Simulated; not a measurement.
# TlBr (Pm-3m): refractive index against wavelength

The refractive index of TlBr (Pm-3m) below the direct gap (1.86 eV on the mesh) is read from one computed spectrum, n = √(Re ε).

It takes space group Pm-3m (No. 221, cubic). The conventional cell has a = 3.980 Å, b = 3.980 Å, c = 3.980 Å, α = 90.00°, β = 90.00°, γ = 90.00°. Tl on site a has 8 Br at 3.45 Å as nearest neighbours. Br on site b is surrounded by 8 Tl at 3.45 Å.

Method: PBE, independent particles, k-mesh 8×8×8 with interpolation inside its cells, Gaussian parameter 0.15 eV.

Launch of the response step: `dft run input.yaml --threads 4 --pin off --max-ram 8192MiB --backend cpu --events-out ev --progress --plain --runs-dir out`. The run took 4 s, on 4 threads of Arm Neoverse V2 (shared host).

```
wavelength (nm)  photon energy E (eV)       n
           3000                 0.413  2.5766
           2000                 0.620  2.5878
           1550                 0.800  2.6016
           1310                 0.946  2.6162
           1064                 1.165       ?
```

In the single-oscillator model n² − 1 = E₀E_d/(E₀² − E²), so 1/(n² − 1) = E₀/E_d − E²/(E₀E_d) is linear in E².

Working, on the rows shown:

| x = E² (eV²) | y = 1/(n² − 1) |
| --- | --- |
| 0.170801 | 0.177341 |
| 0.384302 | 0.17554 |
| 0.639837 | 0.173361 |
| 0.895757 | 0.171101 |

Means: x̄ = 0.52267, ȳ = 0.17434. Σ(x − x̄)(y − ȳ) = -0.002545, Σ(x − x̄)² = 0.2959. Slope = -0.002545 / 0.2959 = -0.008602; intercept = ȳ − slope · x̄ = 0.17883. Turned back into n, the line misses the rows shown by at most 0.00021.

**Question.** Fill in the last column of the withheld row.

**Answer.** At x = 1.3578 the line gives y = 0.16715, that is 2.6425. The run gave 2.6443, so the extrapolation is off by 0.0018, 3 % of the range in the table.

Refitted with all rows, the slope is -0.008814 and the intercept 0.17892. These give E₀ = √(intercept/−slope) = 4.51 eV and E_d = E₀/intercept = 25.2 eV; E₀ is 2.4 times the direct gap. The electronic limit at long wavelengths, without lattice vibrations, is n = √(1 + 1/intercept) = 2.567. Excitons are left out and so are local fields. Spin-orbit coupling is left out.

[Logs are printed without paths, hosts, clocks, repeated set-up lines and the standing remarks that a program may print on its own settings, such as how far it seeks lower states.]
